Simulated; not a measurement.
# MnGe: Hubbard U from linear response

Aim: a Hubbard U for Mn in MnGe from linear response, and how it converges.

Program: an electronic-structure code. Level of theory: functionals named at each step; plane waves, collinear spin, no spin–orbit coupling. Results are calculated unless marked as measured.

**1. The structure**

The structure is cubic, space group P2_13 (No. 198). The conventional cell has a = 4.725 Å, b = 4.725 Å, c = 4.725 Å, α = 90.00°, β = 90.00°, γ = 90.00°. Nearest to Mn lie 7 Ge at 2.41 to 2.65 Å. Nearest to Ge lie 7 Mn at 2.41 to 2.65 Å. Farther neighbours are not listed.

As a file:

```cif
data_structure
_symmetry_space_group_name_H-M 'P2_13'
_symmetry_Int_Tables_number 198
_cell_length_a 4.7250
_cell_length_b 4.7250
_cell_length_c 4.7250
_cell_angle_alpha 90.000
_cell_angle_beta 90.000
_cell_angle_gamma 90.000
_cell_volume 105.49
loop_
_atom_site_label
_atom_site_type_symbol
_atom_site_symmetry_multiplicity
_atom_site_Wyckoff_symbol
_atom_site_fract_x
_atom_site_fract_y
_atom_site_fract_z
_atom_site_occupancy
Mn1 Mn 4 a 0.63711 0.13711 0.36289 1
Ge1 Ge 4 a 0.34236 0.84236 0.65764 1
```

The cell comes from a database of computed structures, and need not be the one that the compound takes in experiment.

**2. The reference order**

The response depends on the magnetic state, so a state is chosen first.

2 starts were run under PBE; the lowest per atom is taken, and its run is shown. Energies are taken at zero occupation width. All starts end ferromagnetic.

Input file input.yaml:

```yaml
crystal:
  lattice:
    - [4.72500306, 0.0, 0.0]
    - [0.0, 4.72500306, 0.0]
    - [0.0, 0.0, 4.72500306]
  atoms:
    - { symbol: Mn, position: [0.63711182, 0.13711182, 0.36288818], spin: 3.5 }
    - { symbol: Mn, position: [0.13711182, 0.36288818, 0.63711182], spin: 3.5 }
    - { symbol: Mn, position: [0.36288818, 0.63711182, 0.13711182], spin: 3.5 }
    - { symbol: Mn, position: [0.86288818, 0.86288818, 0.86288818], spin: 3.5 }
    - { symbol: Ge, position: [0.34236337, 0.84236337, 0.65763663] }
    - { symbol: Ge, position: [0.84236337, 0.65763663, 0.34236337] }
    - { symbol: Ge, position: [0.65763663, 0.34236337, 0.84236337] }
    - { symbol: Ge, position: [0.15763663, 0.15763663, 0.15763663] }
magnetization:
  spin_polarized: true
kpoints:
  mp_grid: { grid: [7, 7, 7] }
hamiltonian:
  xc: pbe
scf:
  occupations: { method: fermi_dirac, width: 0.09 }
output:
  eigenvalues: true
```

Started as:

```sh
dft run input.yaml --threads 4 --pin off --max-ram 14336MiB --backend cpu --events-out ev --progress --plain --runs-dir out
```

Numbers of over 12 decimals in the logs are rounded to 6 here.

The program printed:

```text
Engine: dft, aarch64-unknown-linux-gnu
Pseudopotentials: kind: paw
Pseudopotential: Mn, paw, valence charge 15, recommended cutoff 420 eV (normal), Mn.paw
Pseudopotential: Ge, paw, valence charge 14, recommended cutoff 420 eV (normal), Ge.paw
Functional definition: PBE
  parameter kappa = 0.804
  parameter beta = 0.066725
  exchange = pbe_x(kappa = kappa, mu = beta*pi^2/3)
  correlation = pbe_c(beta = beta)
Crystal: 8 atoms, lattice volume = 105.489 Å³
Basis set: ecut = 420 eV, 2103 PW (Γ)
Bands: 78, of which v1, the nominal top of the filled ones, is band 58 counted from 1 (57 counted from 0)
Symmetry: 12 space group operations
Space group: P213 (ITA 198), of the structure as read, at distance tolerance 4.7e-5 Å
Magnetic group: BNS 198.9 (UNI 1511), of the structure as read, at distance tolerance 4.7e-5 Å
k-points: 24 of 343 (time reversal used)
Non-local potential: Mn, projectors of the file, l = 0: 3, l = 1: 2, l = 2: 3, l = 3: 1
Non-local potential: Ge, projectors of the file, l = 0: 2, l = 1: 2, l = 2: 3, l = 3: 1
PAW form: soft (Blöchl's): semilocal exchange-correlation on the pseudo side does not see the compensation charge
PAW one-centre angular grid: Mn, 590 points (default); XC on 64 Gauss nodes
PAW one-centre angular grid: Ge, 590 points (default); XC on 64 Gauss nodes
Initial density: superposition of atomic densities (chi_scale 0.1, normalization cell)
Starting moments: Σ|m| = 14 μB on 4 of 8 sites
Initial wavefunctions: pseudopotential atomic-orbital guess
Functional: x = pbe(κ = 0.804, μ = 0.219515), c = pbe(β = 0.066725)
[...]
SCF converged after 13 iterations
Magnetization: 7.6356 μB (61.8178 up, 54.1822 down)
Absolute magnetization: 9.0705 μB (∫|ρ↑−ρ↓|, with the PAW one-centre terms)
Spin contamination: 0.2495 ħ² per cell (⟨S²⟩ above its minimum at these occupations)
Per-site moments (μB) at R_I (Å): [(1.999869, 0.995035), (1.999869, 0.995035), (1.999869, 0.995035), (1.999869, 0.995035), (-0.092397, 0.995035), (-0.092397, 0.995035), (-0.092397, 0.995035), (-0.092397, 0.995035)]
Free energy (F): -32776.188733 eV
Harris-Foulkes:  -32776.188733 eV  (|F-HF|=4.65e-9)
Internal energy: -32776.063910 eV  (E = F + TS)
E sigma→0 (E₀):  -32776.126321 eV
Entropy (-TS):   -0.124823 eV (-15.603 meV/atom)
Fermi energy:    16.565253 eV
--- Per-component energies (eV) ---
  E_band       = -995.914651
  E_kinetic    = 1687.117465
  E_local      = -14637.036749  (includes V_loc(G=0)·N_el)
  E_nonlocal   = 2645.623322
  E_hartree    = 6309.898024
  E_xc         = -765.369994
  E_vxc        = -852.211678  (∫ρ·V_xc dr)
  E_paw        = -13286.929584  (= ΣΔE_a)
  E_vpaw       = -2459.197284  (= ΣTr[D̂ρ^β])
  E_aug_tail   = 0.001202  (compensation charges beyond the density's cutoff)
  E_ewald      = -14729.367597
  E_smearing   = -0.124823  (= −TS)
  E_closure    = 0.000000  (closes the sum)
  Σ components = -32776.188733   (vs F -32776.188733, Δ=0.00e0)
--- Band table (eV; the first three rows and the last of 48) ---
  k-point 0 ↑: bands = [... 54 lower, 14.6214, 15.7651, 15.7651, 15.7651, 15.7696, 15.7696, 16.4718, 16.4718, ... 16 higher]
  k-point 1 ↑: bands = [... 54 lower, 14.7657, 15.5861, 15.5969, 15.7352, 15.7841, 16.0003, 16.3224, 16.4324, ... 16 higher]
  k-point 2 ↑: bands = [... 54 lower, 14.7954, 15.2641, 15.5037, 15.6478, 15.8316, 16.0097, 16.2218, 16.3257, ... 16 higher]
  k-point 23 ↓: bands = [... 54 lower, 17.1263, 17.1704, 17.2233, 17.2833, 17.3206, 17.3581, 18.0745, 18.0767, ... 16 higher]
```

It took 43 s on 4 threads of Arm Neoverse V1, shared host; peak memory 1.4 GiB.

```tsv
start	atoms	final state	energy (meV an atom)
parallel ++++	8	ferromagnetic	0.0
compensated ++−−	8	ferromagnetic	0.0
```

Spin moment in the sphere by atom:

```tsv
atom	spin moment in the sphere (μB)
Mn1	2.00
Mn2	2.00
Mn3	2.00
Mn4	2.00
Ge5	-0.09
Ge6	-0.09
Ge7	-0.09
Ge8	-0.09
```

Spin density of the compensated ++−− start:

Spin density in the ac plane at fractional y = 0.137, with atoms of Mn and Ge within 0.2 Å of it.

Ten even steps from '0' (-3.3 e/Å³) to '9' (0.0 e/Å³), each cell a mean:
```
99999999999999
99999999999999
99999999999999
99999999999999
99999999999999
99999999999999
99999999989999
99999998647999
99999997205999
99999998437999
99999999889999
99999999999999
99999999999999
99999999999999
```
Columns run along a (4.7 Å), rows up along c (4.7 Å). Atoms in or near the plane, at fractional coordinates: Mn at (0.64, 0.36), Ge at (0.16, 0.16).

**3. PBE**

A run without U, to see what the plain functional makes of this start.

Input file input.yaml:

```yaml
crystal:
  lattice:
    - [4.72500306, 0.0, 0.0]
    - [0.0, 4.72500306, 0.0]
    - [0.0, 0.0, 4.72500306]
  atoms:
    - { symbol: Mn, position: [0.63711182, 0.13711182, 0.36288818], spin: 2.2 }
    - { symbol: Mn, position: [0.13711182, 0.36288818, 0.63711182], spin: 2.2 }
    - { symbol: Mn, position: [0.36288818, 0.63711182, 0.13711182], spin: 2.2 }
    - { symbol: Mn, position: [0.86288818, 0.86288818, 0.86288818], spin: 2.2 }
    - { symbol: Ge, position: [0.34236337, 0.84236337, 0.65763663] }
    - { symbol: Ge, position: [0.84236337, 0.65763663, 0.34236337] }
    - { symbol: Ge, position: [0.65763663, 0.34236337, 0.84236337] }
    - { symbol: Ge, position: [0.15763663, 0.15763663, 0.15763663] }
magnetization:
  spin_polarized: true
kpoints:
  mp_grid: { grid: [7, 7, 7] }
hamiltonian:
  xc: pbe
scf:
  occupations: { method: fermi_dirac, width: 0.1 }
output:
  eigenvalues: true
```

The program printed:

```text
[...]
Crystal: 8 atoms, lattice volume = 105.489 Å³
Basis set: ecut = 420 eV, 2103 PW (Γ)
Bands: 75, of which v1, the nominal top of the filled ones, is band 58 counted from 1 (57 counted from 0)
Symmetry: 12 space group operations
[...]
k-points: 24 of 343 (time reversal used)
[...]
Starting moments: Σ|m| = 8.8 μB on 4 of 8 sites
[...]
SCF iter   1: F=—  HF=-32774.145088 eV  |F-HF|=—  |Δ(HF+E_count)|=         —  Δρ=5.37e-2 (↑5.37e-2 ↓2.34e-2)  dr2=3.70e0  dr2_m=5.42e-1  M=6.461 μB ∫|m|=7.403 μB  β_m=0.30  ethr=3.10e-3  ⟨swp⟩=4.6  Hψ=10873  notcnv=0  defer=32
[...]
SCF iter  15: F=-32776.203682 eV  HF=-32776.203682 eV  |F-HF|=6.18e-10  |Δ(HF+E_count)|=  2.04e-10  Δρ=4.47e-7 (↑4.47e-7 ↓3.41e-7)  dr2=7.34e-10  dr2_m=3.54e-12  M=7.566 μB ∫|m|=8.999 μB  ethr=1.92e-11  ⟨swp⟩=6.3  Hψ=10913  notcnv=0
SCF 1 converged in 15 iterations: F = -32776.203682 eV  dr2 = 7.34e-10
[...]
SCF converged after 15 iterations
Magnetization: 7.5661 μB (61.7831 up, 54.2169 down)
Absolute magnetization: 8.9929 μB (∫|ρ↑−ρ↓|, with the PAW one-centre terms)
[...]
Per-site moments (μB) at R_I (Å): [(1.982436, 0.995035), (1.982436, 0.995035), (1.982436, 0.995035), (1.982436, 0.995035), (-0.091807, 0.995035), (-0.091807, 0.995035), (-0.091807, 0.995035), (-0.091807, 0.995035)]
Free energy (F): -32776.203682 eV
[...]
Internal energy: -32776.043267 eV  (E = F + TS)
E sigma→0 (E₀):  -32776.123474 eV
Entropy (-TS):   -0.160415 eV (-20.052 meV/atom)
Fermi energy:    16.566719 eV
[...]
--- Band table (eV; the first three rows and the last of 48) ---
  k-point 0 ↑: bands = [... 54 lower, 14.6252, 15.7702, 15.7702, 15.7702, 15.7744, 15.7744, 16.4788, 16.4788, ... 13 higher]
  k-point 1 ↑: bands = [... 54 lower, 14.7695, 15.5915, 15.6020, 15.7401, 15.7890, 16.0056, 16.3294, 16.4395, ... 13 higher]
  k-point 2 ↑: bands = [... 54 lower, 14.7994, 15.2701, 15.5090, 15.6527, 15.8365, 16.0161, 16.2281, 16.3330, ... 13 higher]
  k-point 23 ↓: bands = [... 54 lower, 17.1168, 17.1617, 17.2145, 17.2735, 17.3116, 17.3482, 18.0628, 18.0648, ... 13 higher]
```

The job ended after 20 s (4 threads; peak memory 0.62 GiB; 76 s of CPU time).

This step gave:

* magnetization: 7.566 μB
* final state: ferromagnetic
* largest moment: 1.982 μB

**4. PBE, one cell**

The cheapest recipe shifts the site in the one cell.

input.yaml: that of step 3 with these lines changed.

```diff
@@ -17,5 +17,8 @@
 kpoints:
-  mp_grid: { grid: [7, 7, 7] }
+  mp_grid: { grid: [6, 6, 6] }
 hamiltonian:
   xc: pbe
+  hubbard:
+    sites: [{ species: Mn, l: d, u_eff: linear-response }]
+    projectors: ortho-atomic
 scf:
```

The program printed:

```text
[...]
davidson cushion auto → off  (block headroom 12 ≥ Hubbard manifold empty extent 10; pin scf.eigensolver.cushion to override)
LR-U cycle 1: input U_eff = [0.000, 0.000, 0.000, 0.000] eV
Crystal: 8 atoms, lattice volume = 105.489 Å³
Basis set: ecut = 420 eV, 2103 PW (Γ)
Bands: 75, of which v1, the nominal top of the filled ones, is band 58 counted from 1 (57 counted from 0)
Symmetry: 12 space group operations
[...]
k-points: 24 of 216 (time reversal used)
[...]
Starting moments: Σ|m| = 8.8 μB on 4 of 8 sites
[...]
SCF iter   6: F=—  HF=-32776.193125 eV  |F-HF|=—  |Δ(HF+E_count)|=   6.32e-3  Δρ=5.23e-4 (↑5.23e-4 ↓3.16e-4)  dr2=3.00e-4  dr2_m=8.76e-5  M=7.496 μB ∫|m|=8.911 μB  β_m=0.30  ethr=7.11e-6  ⟨swp⟩=3.0  Hψ=8301  notcnv=0  defer=2
[...]
spin-set hold released at iteration 6 (site moments contracting): the magnetisation degrees of freedom join the quasi-Newton model from the next iteration; the mixer history was flushed
SCF iter   7: F=—  HF=-32776.198390 eV  |F-HF|=—  |Δ(HF+E_count)|=   5.26e-3  Δρ=7.78e-4 (↑7.78e-4 ↓3.15e-4)  dr2=6.71e-4  dr2_m=1.56e-4  M=7.503 μB ∫|m|=8.921 μB  β_m=0.64  ethr=2.59e-7  ⟨swp⟩=4.0  Hψ=9651  notcnv=0  defer=1
[...]
SCF iter  17: F=-32776.204747 eV  HF=-32776.204747 eV  |F-HF|=0.00e0  |Δ(HF+E_count)|=  3.64e-11  Δρ=3.56e-8 (↑2.21e-8 ↓3.56e-8)  dr2=2.39e-12  dr2_m=2.20e-13  M=7.534 μB ∫|m|=8.969 μB  ethr=1.96e-12 (applied; sched 1.00e-12)  ⟨swp⟩=2.1  Hψ=6510  notcnv=0
SCF 1 converged in 17 iterations: F = -32776.204747 eV  dr2 = 2.39e-12
[...]
Symmetry: 3 space group operations
k-points: 40 of 216 (time reversal used)
[...]
SCF 2 converged in 15 iterations: F = -32776.128534 eV  dr2 = 1.59e-12
[...]
LR-U cycle 1: largest |computed − input| of the U and V asked for = 4.5022 eV
LR-U result after 1 cycle(s), on one cell, whose images are shifted too, at d_alpha = 0.0125 eV:
  orbit [0, 1, 2, 3]: n₀ = 6.0982, χ₀ = -1.2438 eV⁻¹, χ = -0.1883 eV⁻¹, U = 4.502 eV (written back: yes)
Signs of the perturbation — each orbit's converged response is one sign's alone; on orbit [0, 1, 2, 3], the minus sign is not solved: the plus sign's trace and free energy read its response alike
[...]
SCF 3 converged in 16 iterations: F = -32762.962135 eV  dr2 = 1.11e-8
[...]
SCF converged after 16 iterations
Magnetization: 13.1198 μB (64.5599 up, 51.4401 down)
Absolute magnetization: 15.8276 μB (∫|ρ↑−ρ↓|, with the PAW one-centre terms)
[...]
Per-site moments (μB) at R_I (Å): [(3.473548, 0.995035), (3.473548, 0.995035), (3.473548, 0.995035), (3.473548, 0.995035), (-0.177044, 0.995035), (-0.177044, 0.995035), (-0.177044, 0.995035), (-0.177044, 0.995035)]
Free energy (F): -32762.962135 eV
[...]
Internal energy: -32762.807344 eV  (E = F + TS)
E sigma→0 (E₀):  -32762.884740 eV
Entropy (-TS):   -0.154791 eV (-19.349 meV/atom)
Fermi energy:    17.251594 eV
[...]
--- Band table (eV; the first three rows and the last of 48) ---
  k-point 0 ↑: bands = [... 54 lower, 12.5153, 13.2319, 13.2319, 13.9881, 13.9881, 13.9881, 14.5295, 14.5295, ... 13 higher]
  k-point 1 ↑: bands = [... 54 lower, 12.7141, 13.1797, 13.2170, 13.4356, 13.8808, 13.9502, 14.4597, 14.5055, ... 13 higher]
  k-point 2 ↑: bands = [... 54 lower, 12.8996, 12.9864, 13.0801, 13.3389, 13.5377, 13.8265, 14.2975, 14.4699, ... 13 higher]
  k-point 23 ↓: bands = [... 54 lower, 19.0445, 19.0445, 19.2717, 19.2717, 19.2717, 19.2717, 20.1762, 20.1762, ... 13 higher]
Occupation matrices written to <dir>
```

Elapsed: 86 s, on 4 threads; peak memory 0.95 GiB; 5.6 min of CPU time.

Site by site:

```tsv
site	electrons	χ₀ (1/eV)	χ (1/eV)	U (eV)
Mn1 and 3 alike	6.098	-1.244	-0.1883	4.50
```

For Mn1 the on-site elements alone give 1/χ₀ − 1/χ = 4.51 eV, the inverses of the full matrices 4.34 eV, and the program reports 4.50 eV, after an interpolation towards a dense mesh that it makes on unshifted meshes and on single cells of several shells. The state, moments and gap printed next belong to the closing SCF at this U.

This step gave:

```
magnetization  : 13.12 μB
final state    : ferromagnetic
largest moment : 3.474 μB
```

U on Mn is 4.50 eV. All images of the site are shifted together here, so the value is not converged.

**5. PBE, q-mesh 2×2×2**

A mesh of wavevectors stands for a supercell in which the shifted site is farther from its images.

input.yaml: that of step 4 with these lines changed.

```diff
@@ -23,2 +23,3 @@
     projectors: ortho-atomic
+    lr: { qmesh: [2, 2, 2] }
 scf:
```

The program printed:

```text
[...]
LR-U cycle 1: input U_eff = [0.000, 0.000, 0.000, 0.000] eV
Crystal: 8 atoms, lattice volume = 105.489 Å³
Basis set: ecut = 420 eV, 2103 PW (Γ)
Bands: 75, of which v1, the nominal top of the filled ones, is band 58 counted from 1 (57 counted from 0)
Symmetry: 12 space group operations
[...]
k-points: 24 of 216 (time reversal used)
[...]
Starting moments: Σ|m| = 8.8 μB on 4 of 8 sites
[...]
SCF iter  17: F=-32776.204747 eV  HF=-32776.204747 eV  |F-HF|=0.00e0  |Δ(HF+E_count)|=  3.64e-11  Δρ=3.56e-8 (↑2.21e-8 ↓3.56e-8)  dr2=2.39e-12  dr2_m=2.20e-13  M=7.534 μB ∫|m|=8.969 μB  ethr=1.96e-12 (applied; sched 1.00e-12)  ⟨swp⟩=2.1  Hψ=6510  notcnv=0
SCF 1 converged in 17 iterations: F = -32776.204747 eV  dr2 = 2.39e-12
[...]
LR-U reference ψ shed before the perturbed-orbit SCFs — 0.11 GiB of wavefunction and exchange-operator storage released
NSCF: frozen V_eff on 24 k-points
[...]
DFPT response loops at q = (0, 0, -0.5) (fractional): preconditioner auto → Kerker (q_TF=auto, 2.772 Å⁻¹) (partly filled bands, converged f_vac=0.000); β = 1.00, the filter's whole step (`scf.mixing.beta` (0.30) is not read by the response loops under this deck's `scf.mixing.preconditioner`; to damp them name `kerker` or `kerker_dos`, under which they read `scf.mixing.beta`, and type it under 1.00, their step now; both keys bind the ground state too); Broyden in place of MSR1
[...]
LR-U cycle 1: largest |computed − input| of the U and V asked for = 4.7111 eV
LR-U result after 1 cycle(s), on the 2×2×2 q mesh at shift [0, 0, 0]:
[...]
q = [0.0000, 0.0000, 0.0000], weight 0.1250: sites [0] shifted on 40 pairs of k-points with 75 bands, 9 passes, the loops' stops and last bands leave some 8.2e-5 eV⁻¹ in χ
[...]
SCF 2 converged in 16 iterations: F = -32762.533857 eV  dr2 = 1.74e-8
[...]
SCF converged after 16 iterations
Magnetization: 13.3360 μB (64.6680 up, 51.3320 down)
Absolute magnetization: 16.0291 μB (∫|ρ↑−ρ↓|, with the PAW one-centre terms)
[...]
Per-site moments (μB) at R_I (Å): [(3.521145, 0.995035), (3.521145, 0.995035), (3.521145, 0.995035), (3.521145, 0.995035), (-0.176887, 0.995035), (-0.176887, 0.995035), (-0.176887, 0.995035), (-0.176887, 0.995035)]
Free energy (F): -32762.533857 eV
[...]
Internal energy: -32762.384184 eV  (E = F + TS)
E sigma→0 (E₀):  -32762.459021 eV
Entropy (-TS):   -0.149673 eV (-18.709 meV/atom)
Fermi energy:    17.307180 eV
[...]
--- Band table (eV; the first three rows and the last of 48) ---
  k-point 0 ↑: bands = [... 54 lower, 12.3816, 13.0758, 13.0758, 13.8987, 13.8987, 13.8987, 14.4372, 14.4372, ... 13 higher]
  k-point 1 ↑: bands = [... 54 lower, 12.5814, 13.0241, 13.0619, 13.3158, 13.7992, 13.8508, 14.3696, 14.4179, ... 13 higher]
  k-point 2 ↑: bands = [... 54 lower, 12.7623, 12.8444, 12.9260, 13.2184, 13.4520, 13.7339, 14.2172, 14.3857, ... 13 higher]
  k-point 23 ↓: bands = [... 54 lower, 19.1450, 19.1450, 19.3374, 19.3374, 19.3374, 19.3374, 20.2863, 20.2863, ... 13 higher]
Occupation matrices written to <dir>
```

Run time: 10 min. Hardware: 4 threads; peak memory 2.9 GiB.

Bare and screened response, and U:

```tsv
site	electrons	χ₀ (1/eV)	χ (1/eV)	U (eV)
Mn1 and 3 alike	6.098	-1.455	-0.1875	4.71
```

For Mn1 the on-site elements alone give 1/χ₀ − 1/χ = 4.65 eV, the inverses of the full matrices 4.68 eV, and the program reports 4.71 eV, after an interpolation towards a dense mesh that it makes on unshifted meshes and on single cells of several shells. The state, moments and gap printed next belong to the closing SCF at this U.

This step gave:

| Property | Result |
| --- | --- |
| magnetization | 13.34 μB |
| final state | ferromagnetic |
| largest moment | 3.521 μB |

U on Mn is 4.71 eV here against 4.50 eV (+5 %) in the run that differs in the way the response is sampled alone (PBE, one cell), at 7.1 times its CPU time.

**6. PBE, shifted q-mesh 2×2×2**

A mesh of wavevectors stands for a supercell in which the shifted site is farther from its images; shifted off q = 0, it leaves out the wavevector at which all images move together.

input.yaml: that of step 5 with these lines changed.

```diff
@@ -17,3 +17,3 @@
 kpoints:
-  mp_grid: { grid: [6, 6, 6] }
+  mp_grid: { grid: [8, 8, 8] }
 hamiltonian:
@@ -23,3 +23,3 @@
     projectors: ortho-atomic
-    lr: { qmesh: [2, 2, 2] }
+    lr: { qmesh: [2, 2, 2], qmesh_shift: [0.5, 0.5, 0.5] }
 scf:
```

The program printed:

```text
[...]
LR-U cycle 1: input U_eff = [0.000, 0.000, 0.000, 0.000] eV
Crystal: 8 atoms, lattice volume = 105.489 Å³
Basis set: ecut = 420 eV, 2103 PW (Γ)
Bands: 75, of which v1, the nominal top of the filled ones, is band 58 counted from 1 (57 counted from 0)
Symmetry: 12 space group operations
[...]
k-points: 45 of 512 (time reversal used)
[...]
k-point 1 ↑: bands = [... 54 lower, 12.5065, 13.0338, 13.0622, 13.4168, 13.8315, 13.8961, 14.3912, 14.4157, ... 13 higher]
  k-point 2 ↑: bands = [... 54 lower, 12.7222, 12.9595, 12.9633, 13.1895, 13.6798, 13.7334, 14.2887, 14.4007, ... 13 higher]
  k-point 44 ↓: bands = [... 54 lower, 19.1481, 19.1481, 19.3424, 19.3424, 19.3424, 19.3424, 20.2889, 20.2889, ... 13 higher]
Occupation matrices written to <dir>
[key lines of the parts left out:]
SCF converged after 16 iterations
Magnetization: 13.3430 μB (64.6715 up, 51.3285 down)
Free energy (F): -32762.491137 eV
Fermi energy:    17.309013 eV
```

The job ended after 36 min (4 threads; peak memory 8.7 GiB).

The response of each shell:

```tsv
site	electrons	χ₀ (1/eV)	χ (1/eV)	U (eV)
Mn1 and 3 alike	6.098	-1.486	-0.1879	4.73
```

For Mn1 the on-site elements alone give 1/χ₀ − 1/χ = 4.65 eV, the inverses of the full matrices 4.73 eV, and the program reports 4.73 eV. The state, moments and gap printed next belong to the closing SCF at this U.

Numbers from this step:

* magnetization: 13.34 μB
* final state: ferromagnetic
* largest moment: 3.523 μB

U on Mn is 4.73 eV here against 4.71 eV (+0.4 %) in the run that differs in the way the response is sampled and in its k-mesh (PBE, q-mesh 2×2×2), at 3.6 times its CPU time. Only one of the two values carries the program's interpolation, which is part of the difference.

(Part 1 of 2 ends here.)

[Logs and program files are shortened in this print: banners, set-up blocks, solver, clock and traceback lines can be left out without a mark of their own.]

[Logs are printed without paths, hosts, clocks, repeated set-up lines and the standing remarks that a program may print on its own settings, such as how far it seeks lower states.]

[Hosts, paths, dates, database ids (printed as entryN), source tags and the programs' standing remarks are cut or masked in the printed files.]

[Where a cell is said to come from a database of computed structures, the database is the Materials Project.]
